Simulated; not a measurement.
**Charge state 0 of V_F in YOF (R-3m)**

Aim: the structure, spin and electronic states of V_F in YOF (R-3m) with charge 0. The model is a cell of 36 host atoms with 1 F taken out.

Program: an electronic-structure code. Level of theory: plane-wave PAW DFT, PBEsol; relaxation and single points of a defect supercell. Results are calculated unless marked as measured.

## 1. The starting structure

The cell holds 35 atoms: 12 Y, 12 O and 11 F. Cell: a = 7.548 Å, b = 11.323 Å, c = 6.641 Å, α = 73.5°, β = 73.5°, γ = 60.0°. It derives from YOF (space group R-3m). Nearest the centre at fractional (0.435, 0.623, 0.390): Y30 at 2.42 Å, Y24 at 2.42 Å, Y12 at 2.42 Å, Y8 at 2.42 Å, F35 at 2.58 Å, F17 at 2.58 Å, F29 at 2.58 Å, O27 at 2.70 Å.

Structure file:

```xyz
35
Lattice="-3.7742 6.5371 0.0000 -11.3226 0.0000 0.0000 -1.8871 1.0895 6.2730" Properties=species:S:1:pos:R:3 pbc="T T T"
Y    -1.8871    1.0895    1.4039
Y    -5.6613    3.2685    4.8691
O    -3.7742    2.1790    5.4236
O    -3.7742    2.1790    0.8494
F    -5.6613    3.2685    2.4492
F    -1.8871    1.0895    3.8238
Y    -5.6613    1.0895    1.4039
Y    -9.4355    3.2685    4.8691
O    -7.5484    2.1790    5.4236
O    -7.5484    2.1790    0.8494
F    -5.6613    1.0895    3.8238
Y    -9.4355    1.0895    1.4039
Y   -13.2096    3.2685    4.8691
O   -11.3226    2.1790    5.4236
O   -11.3226    2.1790    0.8494
F   -13.2096    3.2685    2.4492
F    -9.4355    1.0895    3.8238
Y    -3.7742    4.3581    1.4039
Y    -7.5484    6.5371    4.8691
O    -5.6613    5.4476    5.4236
O    -5.6613    5.4476    0.8494
F    -7.5484    6.5371    2.4492
F    -3.7742    4.3581    3.8238
Y    -7.5484    4.3581    1.4039
Y   -11.3226    6.5371    4.8691
O    -9.4355    5.4476    5.4236
O    -9.4355    5.4476    0.8494
F   -11.3226    6.5371    2.4492
F    -7.5484    4.3581    3.8238
Y   -11.3226    4.3581    1.4039
Y   -15.0967    6.5371    4.8691
O   -13.2096    5.4476    5.4236
O   -13.2096    5.4476    0.8494
F   -15.0967    6.5371    2.4492
F   -11.3226    4.3581    3.8238
```

Screening for the image-charge correction: ε∞ = (3.57, 3.57, 3.31), ε0 = (13.25, 13.25, 12.58), computed on the host (DFPT, PBEsol).

The cell's shortest repeat is 6.6 Å.

The total moment is held at 1 μB.

## 2. Relaxation, PBEsol

The atoms start from small random displacements. Forces are taken at the zone centre alone. The electron count is odd, so at least one spin is unpaired; this run locks the moment at 1 μB.

q0_M1.relax/input.yaml

```yaml
crystal:
  lattice:
    - [-1.8870926, 3.26854026, 0.0]
    - [-3.7741852, 0.0, 0.0]
    - [-1.8870926, 1.08951342, 6.27299346]
  atoms:
    - { symbol: "Y", position: [0.25873487, 0.25873487, 0.22379538] }
    - { symbol: "Y", position: [0.74126513, 0.74126513, 0.77620462] }
    - { symbol: O, position: [0.378469, 0.378469, 0.86459301] }
    - { symbol: O, position: [0.621531, 0.621531, 0.13540699] }
    - { symbol: F, position: [0.86985517, 0.86985517, 0.3904345] }
    - { symbol: F, position: [0.13014483, 0.13014483, 0.6095655] }
  supercell: [2, 3, 1]
  defects: [{ vacancy: 10 }]
basis:
  ecutwfc: 420
  xc_grid: 2
hamiltonian:
  xc: pbesol
kpoints:
  mp_grid: { grid: [1, 1, 1] }
magnetization:
  spin_polarized: true
  initial_magnetization: 1
  spin_locking: { lock_magnetization: hard }
scf:
  occupations: { method: fixed }
  max_iter: 60
output:
  forces: true
  charged_corrections:
    epsilon: [3.57, 3.57, 3.31]
    static_epsilon: [13.25, 13.25, 12.58]
relax:
  f_tol: 0.02
  max_steps: 80
  random_displacement: { seed: 4112 }
checkpoint:
  write: "../q0_M1.relax.run"
  compress: false
  write_wavefunctions: true
  write_every: 100000
```

Started as:

```
dft run input.yaml --threads 2 --pin off --max-ram 3768MiB --backend cpu --events-out ev --progress --plain --runs-dir out
```

Numbers of over 12 decimals in the logs are rounded to 6 here.

What it wrote:

```text
[... repeated set-up lines and file paths are left out, and long positions are rounded to six places ...]
Engine: dft, aarch64-unknown-linux-gnu
Pseudopotentials: kind: paw
Pseudopotential: Y, paw, valence charge 11, recommended cutoff 420 eV (normal), Y.paw
Pseudopotential: O, paw, valence charge 6, recommended cutoff 420 eV (normal), O.paw
Pseudopotential: F, paw, valence charge 7, recommended cutoff 420 eV (normal), F.paw
Functional definition: PBEsol
  exchange = pbesol_x
  correlation = pbesol_c
Crystal: 35 atoms, lattice volume = 464.305 Å³
Basis set: ecut = 420 eV, 9063 PW (Γ), exchange–correlation on 108×160×90 points (8 copies of the dense FFT grid, shifted against one another)
Bands: 176, of which v1, the nominal top of the filled ones, is band 141 counted from 1 (140 counted from 0)
Symmetry: 1 space group operations
k-points: 1
Non-local potential: Y, projectors of the file, l = 0: 3, l = 1: 2, l = 2: 2, l = 3: 1
Non-local potential: O, projectors of the file, l = 0: 2, l = 1: 2, l = 2: 1
Non-local potential: F, projectors of the file, l = 0: 2, l = 1: 2, l = 2: 1
PAW form: soft (Blöchl's): semilocal exchange-correlation on the pseudo side does not see the compensation charge
PAW frozen core: Y, regenerated for the run's functional, and the local potential with it (the file was generated under x = pbe(κ = 0.804, μ = 0.219515), c = pbe(β = 0.066725))
PAW frozen core: O, regenerated for the run's functional, and the local potential with it (the file was generated under x = pbe(κ = 0.804, μ = 0.219515), c = pbe(β = 0.066725))
PAW frozen core: F, regenerated for the run's functional, and the local potential with it (the file was generated under x = pbe(κ = 0.804, μ = 0.219515), c = pbe(β = 0.066725))
PAW one-centre angular grid: Y, 590 points (default); XC on 64 Gauss nodes
PAW one-centre angular grid: O, 110 points (default); XC on 64 Gauss nodes
PAW one-centre angular grid: F, 110 points (default); XC on 64 Gauss nodes
Initial density: superposition of atomic densities (chi_scale 0.1, normalization cell, long waves kept (reshape's long-wave potential 0.52 eV rms))
Starting moments: Σ|m| = 1 μB on 35 of 35 sites
Initial wavefunctions: pseudopotential atomic-orbital guess
Functional: x = pbesol(κ = 0.804, μ = 0.123457), c = pbesol(β = 0.046)
SCF iter   1: F=—  HF=-61213.171503 eV  |F-HF|=—  |Δ(HF+E_count)|=         —  Δρ=1.23e-1 (↑1.17e-1 ↓1.23e-1)  dr2=3.80e2  dr2_m=2.20e-1  M=1.000 μB ∫|m|=1.055 μB  β_m=0.30  ethr=3.10e-3  ⟨swp⟩=5.0  Hψ=1055  notcnv=0  defer=62
preconditioner: auto → Resta (q_TF=auto, 2.509 Å⁻¹)  ε∞=4.1  [insulator: Δε(μ)=0.117 eV  Ē_g=15.689 eV  n_scr=120 (ndim 8)  ℏωp=27.6 eV  f_vac=0.000  ε∞_Penn≈4.1]
spin=Collinear: Resta preconditioning applied to the charge; magnetization (m = ρ↑ − ρ↓) channel mixes plain (no charge-response kernel on spin).
SCF iter   2: F=—  HF=-61157.406109 eV  |F-HF|=—  |Δ(HF+E_count)|=    5.58e1  Δρ=2.60e-2 (↑2.42e-2 ↓2.60e-2)  dr2=2.74e1  dr2_m=8.49e-2  M=1.000 μB ∫|m|=1.051 μB  β_m=0.32  ethr=3.10e-3  ⟨swp⟩=4.0  Hψ=813  notcnv=0  defer=60
SCF iter   3: F=—  HF=-61152.765407 eV  |F-HF|=—  |Δ(HF+E_count)|=    4.64e0  Δρ=1.83e-2 (↑1.75e-2 ↓1.83e-2)  dr2=1.29e1  dr2_m=4.13e-2  M=1.000 μB ∫|m|=1.044 μB  β_m=0.56  ethr=3.10e-3  ⟨swp⟩=3.5  Hψ=652  notcnv=0  defer=65
SCF iter   4: F=—  HF=-61148.626453 eV  |F-HF|=—  |Δ(HF+E_count)|=    4.14e0  Δρ=6.16e-3 (↑5.94e-3 ↓6.16e-3)  dr2=9.90e-1  dr2_m=1.49e-3  M=1.000 μB ∫|m|=1.043 μB  β_m=0.55  ethr=3.10e-3  ⟨swp⟩=4.0  Hψ=639  notcnv=0  defer=63
SCF iter   5: F=—  HF=-61148.443970 eV  |F-HF|=—  |Δ(HF+E_count)|=   1.82e-1  Δρ=2.94e-3 (↑2.94e-3 ↓2.90e-3)  dr2=1.26e-1  dr2_m=8.32e-4  M=1.000 μB ∫|m|=1.048 μB  β_m=0.74  ethr=3.52e-4  ⟨swp⟩=4.0  Hψ=529  notcnv=0  defer=66
SCF iter   6: F=—  HF=-61148.483415 eV  |F-HF|=—  |Δ(HF+E_count)|=   3.94e-2  Δρ=6.75e-4 (↑6.75e-4 ↓6.71e-4)  dr2=8.83e-3  dr2_m=2.02e-5  M=1.000 μB ∫|m|=1.046 μB  β_m=0.86  ethr=4.48e-5  ⟨swp⟩=3.5  Hψ=439  notcnv=0  defer=67
SCF iter   7: F=—  HF=-61148.490292 eV  |F-HF|=—  |Δ(HF+E_count)|=   6.88e-3  Δρ=6.19e-4 (↑6.15e-4 ↓6.19e-4)  dr2=5.15e-3  dr2_m=2.20e-6  M=1.000 μB ∫|m|=1.046 μB  β_m=0.72  ethr=3.14e-6  ⟨swp⟩=3.5  Hψ=618  notcnv=0  defer=67
SCF iter   8: F=—  HF=-61148.489809 eV  |F-HF|=—  |Δ(HF+E_count)|=   4.84e-4  Δρ=1.28e-4 (↑1.24e-4 ↓1.28e-4)  dr2=3.23e-4  dr2_m=1.83e-6  M=1.000 μB ∫|m|=1.046 μB  β_m=0.83  ethr=1.83e-6  ⟨swp⟩=2.0  Hψ=545  notcnv=0  defer=67
SCF iter   9: F=—  HF=-61148.490174 eV  |F-HF|=—  |Δ(HF+E_count)|=   3.66e-4  Δρ=7.37e-5 (↑7.37e-5 ↓7.26e-5)  dr2=8.78e-5  dr2_m=2.55e-7  M=1.000 μB ∫|m|=1.046 μB  β_m=0.77  ethr=1.15e-7  ⟨swp⟩=2.5  Hψ=457  notcnv=0  defer=67
SCF iter  10: F=—  HF=-61148.490197 eV  |F-HF|=—  |Δ(HF+E_count)|=   2.25e-5  Δρ=3.42e-5 (↑3.38e-5 ↓3.42e-5)  dr2=1.81e-5  dr2_m=7.88e-8  M=1.000 μB ∫|m|=1.046 μB  β_m=0.73  ethr=3.13e-8  ⟨swp⟩=2.0  Hψ=455  notcnv=0  defer=67
SCF iter  11: F=-61148.490205 eV  HF=-61148.490205 eV  |F-HF|=1.82e-7  |Δ(HF+E_count)|=   8.30e-6  Δρ=1.37e-5 (↑1.37e-5 ↓1.37e-5)  dr2=2.55e-6  dr2_m=7.49e-9  M=1.000 μB ∫|m|=1.046 μB  ethr=3.56e-9  ⟨swp⟩=4.0  Hψ=929  notcnv=0
SCF 1 converged in 11 iterations: F = -61148.490205 eV  dr2 = 2.55e-6
  greatest PAW one-centre occupation: 0.993 electrons in one spin orbital (limit 2), on the Y atom at site 7 (counted from 0), in its partial waves of l = 0
relax step   1: F+E_penalty+E_count = -61148.49020537 eV  Δ(F+E_penalty+E_count) = +0.000e0 eV  max|allowed force component| = 1.276e0 eV/Å  Δτ_max = 0.0000 Å  (11 SCF iters, dr2 threshold 1.00e-5 eV, accepted)
[... the SCF cycles and remarks between the steps are left out from here to the last step ...]
relax step   2: F+E_penalty+E_count = -61148.68475022 eV  Δ(F+E_penalty+E_count) = -1.945e-1 eV  max|allowed force component| = 1.450e0 eV/Å  Δτ_max = 0.1914 Å  (7 SCF iters, dr2 threshold 1.00e-4 eV, accepted)
relax step   3: F+E_penalty+E_count = -61149.31525927 eV  Δ(F+E_penalty+E_count) = -6.305e-1 eV  max|allowed force component| = 1.048e-1 eV/Å  Δτ_max = 0.1372 Å  (6 SCF iters, dr2 threshold 1.00e-4 eV, accepted)
relax step   4: F+E_penalty+E_count = -61149.25944142 eV  Δ(F+E_penalty+E_count) = +5.582e-2 eV  max|allowed force component| = 3.297e-1 eV/Å  Δτ_max = 0.0924 Å  (8 SCF iters, dr2 threshold 6.87e-7 eV, rejected (line search))
relax step   5: F+E_penalty+E_count = -61149.32517003 eV  Δ(F+E_penalty+E_count) = -9.911e-3 eV  max|allowed force component| = 4.285e-2 eV/Å  Δτ_max = 0.0246 Å  (8 SCF iters, accepted)
relax step   6: F+E_penalty+E_count = -61149.32601921 eV  Δ(F+E_penalty+E_count) = -8.492e-4 eV  max|allowed force component| = 2.071e-2 eV/Å  Δτ_max = 0.0075 Å  (6 SCF iters, accepted)
SCF iter   1: F=—  HF=-61149.325663 eV  |F-HF|=—  |Δ(HF+E_count)|=         —  Δρ=1.42e-4 (↑1.42e-4 ↓1.33e-4)  dr2=2.51e-4  dr2_m=6.98e-7  M=1.000 μB ∫|m|=1.048 μB  β_m=0.30  ethr=9.29e-7  ⟨swp⟩=4.0  Hψ=647  notcnv=0  defer=67
SCF iter   2: F=—  HF=-61149.325613 eV  |F-HF|=—  |Δ(HF+E_count)|=   4.92e-5  Δρ=9.55e-5 (↑9.55e-5 ↓8.93e-5)  dr2=1.14e-4  dr2_m=3.51e-7  M=1.000 μB ∫|m|=1.048 μB  β_m=0.59  ethr=8.94e-8  ⟨swp⟩=1.0  Hψ=376  notcnv=0  defer=59
SCF iter   3: F=—  HF=-61149.325588 eV  |F-HF|=—  |Δ(HF+E_count)|=   2.56e-5  Δρ=2.05e-5 (↑2.05e-5 ↓2.03e-5)  dr2=5.89e-6  dr2_m=9.13e-9  M=1.000 μB ∫|m|=1.048 μB  β_m=0.54  ethr=4.05e-8  ⟨swp⟩=2.0  Hψ=530  notcnv=0  defer=59
SCF iter   4: F=—  HF=-61149.326330 eV  |F-HF|=—  |Δ(HF+E_count)|=   7.42e-4  Δρ=7.39e-6 (↑7.33e-6 ↓7.39e-6)  dr2=5.58e-7  dr2_m=2.61e-9  M=1.000 μB ∫|m|=1.048 μB  β_m=0.74  ethr=2.10e-9  ⟨swp⟩=2.0  Hψ=456  notcnv=0  defer=59
SCF iter   5: F=-61149.326330 eV  HF=-61149.326330 eV  |F-HF|=7.64e-9  |Δ(HF+E_count)|=   4.38e-8  Δρ=1.48e-6 (↑1.48e-6 ↓1.48e-6)  dr2=4.03e-8  dr2_m=1.20e-10  M=1.000 μB ∫|m|=1.048 μB  ethr=3.56e-11  ⟨swp⟩=3.5  Hψ=923  notcnv=0
SCF 7 converged in 5 iterations: F = -61149.326330 eV  dr2 = 4.03e-8
relax step   7: F+E_penalty+E_count = -61149.32633005 eV  Δ(F+E_penalty+E_count) = -3.108e-4 eV  max|allowed force component| = 8.942e-3 eV/Å  Δτ_max = 0.0026 Å  (5 SCF iters, accepted)
NSCF: frozen V_eff on 1 k-points
the band table was solved once a step of the walk had ended and its energy, with any forces and stress, was formed, with the checks that follow a solve (1618 applications of the Hamiltonian). They found nothing against the state; [...]
SCF converged after 5 iterations
Magnetization: 1.0000 μB (141.0000 up, 140.0000 down)
Absolute magnetization: 1.0484 μB (∫|ρ↑−ρ↓|, with the PAW one-centre terms)
Spin contamination: 0.0015 ħ² per cell (⟨S²⟩ above its minimum at these occupations)
Per-site moments (μB) at R_I (Å): [(0.00110618, 0.923466), (0.00112179, 0.921479), (0.00114839, 0.918853), [... 32 left out ...]
Free energy (F): -61149.326330 eV
Harris-Foulkes:  -61149.326330 eV  (|F-HF|=7.64e-9)
Internal energy: -61149.326330 eV  (E = F + TS)
E sigma→0 (E₀):  -61149.326330 eV
Fermi energy:    11.607283 (↑ 11.607283, ↓ 7.987392) eV
--- Per-component energies (eV) ---
  E_band       = -1241.570963
  E_kinetic    = 8065.645003
  E_local      = -16232.305434  (includes V_loc(G=0)·N_el)
  E_nonlocal   = 2003.988578
  E_hartree    = 5693.290295
  E_xc         = -3830.494022
  E_vxc        = -4656.434516  (∫ρ·V_xc dr)
  E_paw        = -37240.888741  (= ΣΔE_a)
  E_vpaw       = -1809.094978  (= ΣTr[D̂ρ^β])
  E_aug_tail   = 0.051852  (compensation charges beyond the density's cutoff)
  E_ewald      = -19611.289459
  E_core_change = 2.675597  (= ΣΔE_core)
  E_smearing   = -0.000000  (= −TS)
  E_closure    = 0.000000  (closes the sum)
  Σ components = -61149.326330   (vs F -61149.326330, Δ=0.00e0)
--- Forces (eV/Å), atoms counted from 1 ---
  atom   1  Y     -0.00359229    -0.00044228    -0.00047875
  atom   2  Y      0.00104469     0.00045445    -0.00091503
  atom   3  O      0.00093949    -0.00362617    -0.00329813
  atom   4  O      0.00782572    -0.00113610    -0.00123061
  atom   5  F      0.00195055     0.00101333    -0.00076501
  atom   6  F      0.00381932    -0.00058648    -0.00418394
  atom   7  Y     -0.00417009     0.00297307    -0.00193164
  atom   8  Y      0.00388059     0.00428115    -0.00074095
  atom   9  O     -0.00210617    -0.00569992     0.00093509
  atom  10  O      0.00640516    -0.00098839     0.00091580
  atom  11  F     -0.00055560    -0.00180213    -0.00114914
  atom  12  Y     -0.00518642    -0.00234082    -0.00669427
  atom  13  Y      0.00398875     0.00246270     0.00235554
  atom  14  O     -0.00894112     0.00192884     0.00598618
  atom  15  O     -0.00105573     0.00467013     0.00456892
  atom  16  F     -0.00222506     0.00048728     0.00259294
  atom  17  F     -0.00441271    -0.00197239     0.00131663
  atom  18  Y     -0.00284956    -0.00009338    -0.00095333
  atom  19  Y     -0.00058724     0.00114631     0.00237234
  atom  20  O     -0.00428348     0.00024707     0.00543226
  atom  21  O      0.00108103     0.00203906     0.00059554
  atom  22  F     -0.00159527     0.00136045     0.00046924
  atom  23  F     -0.00176169    -0.00026358     0.00148760
  atom  24  Y      0.00306500     0.00061161     0.00210341
  atom  25  Y      0.00304214     0.00388512    -0.00003028
  atom  26  O     -0.00492125    -0.00352570    -0.00283765
  atom  27  O     -0.00061235     0.00336654     0.00397024
  atom  28  F      0.00075453     0.00047374     0.00204894
  atom  29  F     -0.00188930     0.00096933     0.00215534
  atom  30  Y     -0.00244083    -0.00449119    -0.00316653
  atom  31  Y      0.00448908     0.00255503     0.00417292
  atom  32  O      0.00222423    -0.00649953    -0.00741784
  atom  33  O      0.00499226    -0.00118519    -0.00673742
  atom  34  F      0.00289293     0.00038720    -0.00179293
  atom  35  F      0.00082406    -0.00061675     0.00078299
  max |Σ_I F_I| component: 6.15e-5 eV/Å
--- Band table (eV) ---
  k-point 0 ↑: bands = ["-31.3708", "-31.3386", "-31.3117", "-31.3053", [... 168 left out ...] "15.9769", "16.0239", "16.0612", "16.3829"]
  k-point 0 ↓: bands = ["-31.3687", "-31.3366", "-31.3096", "-31.3034", [... 168 left out ...] "15.9983", "16.0489", "16.0744", "16.4150"]
--- Relaxed structure (7 steps of the walk, 6 accepted, 0 SCFs on fresh bases) ---
  F+E_penalty+E_count = -61149.32633005 eV   max|allowed force component| = 8.942e-3 eV/Å
  atoms:
    - { symbol: Y, position: [0.130902, 0.083851, 0.223304] }
    - { symbol: Y, position: [0.369808, 0.248693, 0.776192] }
    - { symbol: O, position: [0.191959, 0.124172, 0.864478] }
    - { symbol: O, position: [0.309503, 0.207759, 0.135691] }
    - { symbol: F, position: [0.436493, 0.289833, 0.389023] }
    - { symbol: F, position: [0.065121, 0.042728, 0.608707] }
    - { symbol: Y, position: [0.129604, 0.418057, 0.225207] }
    - { symbol: Y, position: [0.369548, 0.581349, 0.778472] }
    - { symbol: O, position: [0.188480, 0.458762, 0.867449] }
    - { symbol: O, position: [0.312742, 0.542353, 0.136522] }
    - { symbol: F, position: [0.066478, 0.375200, 0.609126] }
    - { symbol: Y, position: [0.129117, 0.752320, 0.222839] }
    - { symbol: Y, position: [0.370719, 0.914093, 0.775667] }
    - { symbol: O, position: [0.190037, 0.792769, 0.863390] }
    - { symbol: O, position: [0.311763, 0.871623, 0.138058] }
    - { symbol: F, position: [0.436352, 0.956470, 0.390770] }
    - { symbol: F, position: [0.073626, 0.706573, 0.605432] }
    - { symbol: Y, position: [0.629809, 0.084701, 0.222372] }
    - { symbol: Y, position: [0.871254, 0.247808, 0.775666] }
    - { symbol: O, position: [0.689773, 0.126518, 0.861690] }
    - { symbol: O, position: [0.811741, 0.205634, 0.134711] }
    - { symbol: F, position: [0.935889, 0.289570, 0.390212] }
    - { symbol: F, position: [0.564659, 0.043070, 0.608674] }
    - { symbol: Y, position: [0.631715, 0.416828, 0.221836] }
    - { symbol: Y, position: [0.870663, 0.580605, 0.776041] }
    - { symbol: O, position: [0.692840, 0.457446, 0.863567] }
    - { symbol: O, position: [0.806477, 0.541364, 0.138425] }
    - { symbol: F, position: [0.935571, 0.623870, 0.390250] }
    - { symbol: F, position: [0.560746, 0.381211, 0.606478] }
    - { symbol: Y, position: [0.630556, 0.751624, 0.222479] }
    - { symbol: Y, position: [0.870665, 0.915273, 0.774672] }
    - { symbol: O, position: [0.692189, 0.790929, 0.859450] }
    - { symbol: O, position: [0.808884, 0.874523, 0.133005] }
    - { symbol: F, position: [0.935323, 0.956214, 0.390191] }
    - { symbol: F, position: [0.562123, 0.706510, 0.603598] }
```

It took 41 s on 2 threads of Arm Neoverse V2, shared host; peak memory 0.81 GiB; 80 s of CPU time.

The steps of the relaxation:

| step | energy less that of the first step (eV) | largest force component (eV/Å) |
| --- | --- | --- |
| 1 | 0.0000 | 1.2761 |
| 2 | -0.1945 | 1.4502 |
| 3 | -0.8251 | 0.1048 |
| 4 | -0.7692 | 0.3297 |
| 5 | -0.8350 | 0.0429 |
| 6 | -0.8358 | 0.0207 |
| 7 | -0.8361 | 0.0089 |

Relaxation step 4 was tried and not accepted.

The atoms that moved most (Å, from the sites as typed, ahead of the random displacement, the mean shift of all atoms taken out):

| atom | dx | dy | dz | length |
| --- | --- | --- | --- | --- |
| F35 | 0.058 | -0.028 | -0.033 | 0.072 |
| F17 | 0.010 | 0.049 | -0.021 | 0.054 |
| F29 | -0.034 | -0.034 | -0.015 | 0.050 |
| O10 | -0.035 | 0.012 | 0.012 | 0.039 |
| O27 | -0.004 | -0.027 | 0.024 | 0.036 |
| O32 | 0.015 | 0.011 | -0.028 | 0.033 |
| Y8 | -0.015 | -0.007 | 0.019 | 0.025 |
| O15 | 0.012 | 0.007 | 0.021 | 0.025 |

Final coordinates:

```xyz
35
Lattice="-3.7742 6.5371 0.0000 -11.3226 0.0000 0.0000 -1.8871 1.0895 6.2730" Properties=species:S:1:pos:R:3 pbc="T T T"
Y    -1.8648    1.0990    1.4008
Y    -5.6763    3.2631    4.8690
O    -3.7618    2.1967    5.4229
O    -3.7765    2.1711    0.8512
F    -5.6632    3.2772    2.4403
F    -1.8783    1.0889    3.8184
Y    -5.6476    1.0926    1.4127
Y    -9.4461    3.2639    4.8833
O    -7.5427    2.1772    5.4415
O    -7.5788    2.1932    0.8564
F    -5.6486    1.0982    3.8210
Y    -9.4260    1.0868    1.3979
Y   -13.2128    3.2685    4.8658
O   -11.3227    2.1830    5.4160
O   -11.3062    2.1884    0.8660
F   -13.2140    3.2782    2.4513
F    -9.4206    1.1409    3.7979
Y    -3.7557    4.3594    1.3949
Y    -7.5578    6.5406    4.8657
O    -5.6619    5.4479    5.4054
O    -5.6462    5.4532    0.8450
F    -7.5473    6.5431    2.4478
F    -3.7674    4.3544    3.8182
Y    -7.5224    4.3713    1.3916
Y   -11.3244    6.5371    4.8681
O    -9.4240    5.4700    5.4172
O    -9.4346    5.4228    0.8683
F   -11.3313    6.5411    2.4480
F    -7.5771    4.3264    3.8044
Y   -11.3100    4.3644    1.3956
Y   -15.1112    6.5356    4.8595
O   -13.1896    5.4613    5.3913
O   -13.2057    5.4327    0.8343
F   -15.0932    6.5394    2.4477
F   -11.2601    4.3323    3.7864
```

The largest force component ends at 0.0089 eV/Å, within the tolerance of 0.02 eV/Å. The energy fell by 0.84 eV, counted from the randomly displaced start.

The atoms nearest to the centre after the run:

| atom | distance (Å) |
| --- | --- |
| Y30 | 2.413 |
| Y12 | 2.422 |
| Y8 | 2.434 |
| Y24 | 2.448 |
| F35 | 2.500 |
| F17 | 2.519 |
| F29 | 2.532 |
| O27 | 2.672 |
| O10 | 2.672 |
| O15 | 2.678 |

(Part 1 of 3 ends here.)

[Logs are printed without paths, hosts, clocks, repeated set-up lines and the standing remarks that a program may print on its own settings, such as how far it seeks lower states.]

[Hosts, paths, dates, database ids (printed as entryN), source tags and the programs' standing remarks are cut or masked in the printed files.]

[A defect's name tells the site on which it was built; relaxed atoms can leave that site.]

[For some hosts the program warned that the k-mesh of the response run may be too coarse for force constants and the static dielectric constant; such warnings are not shown here.]
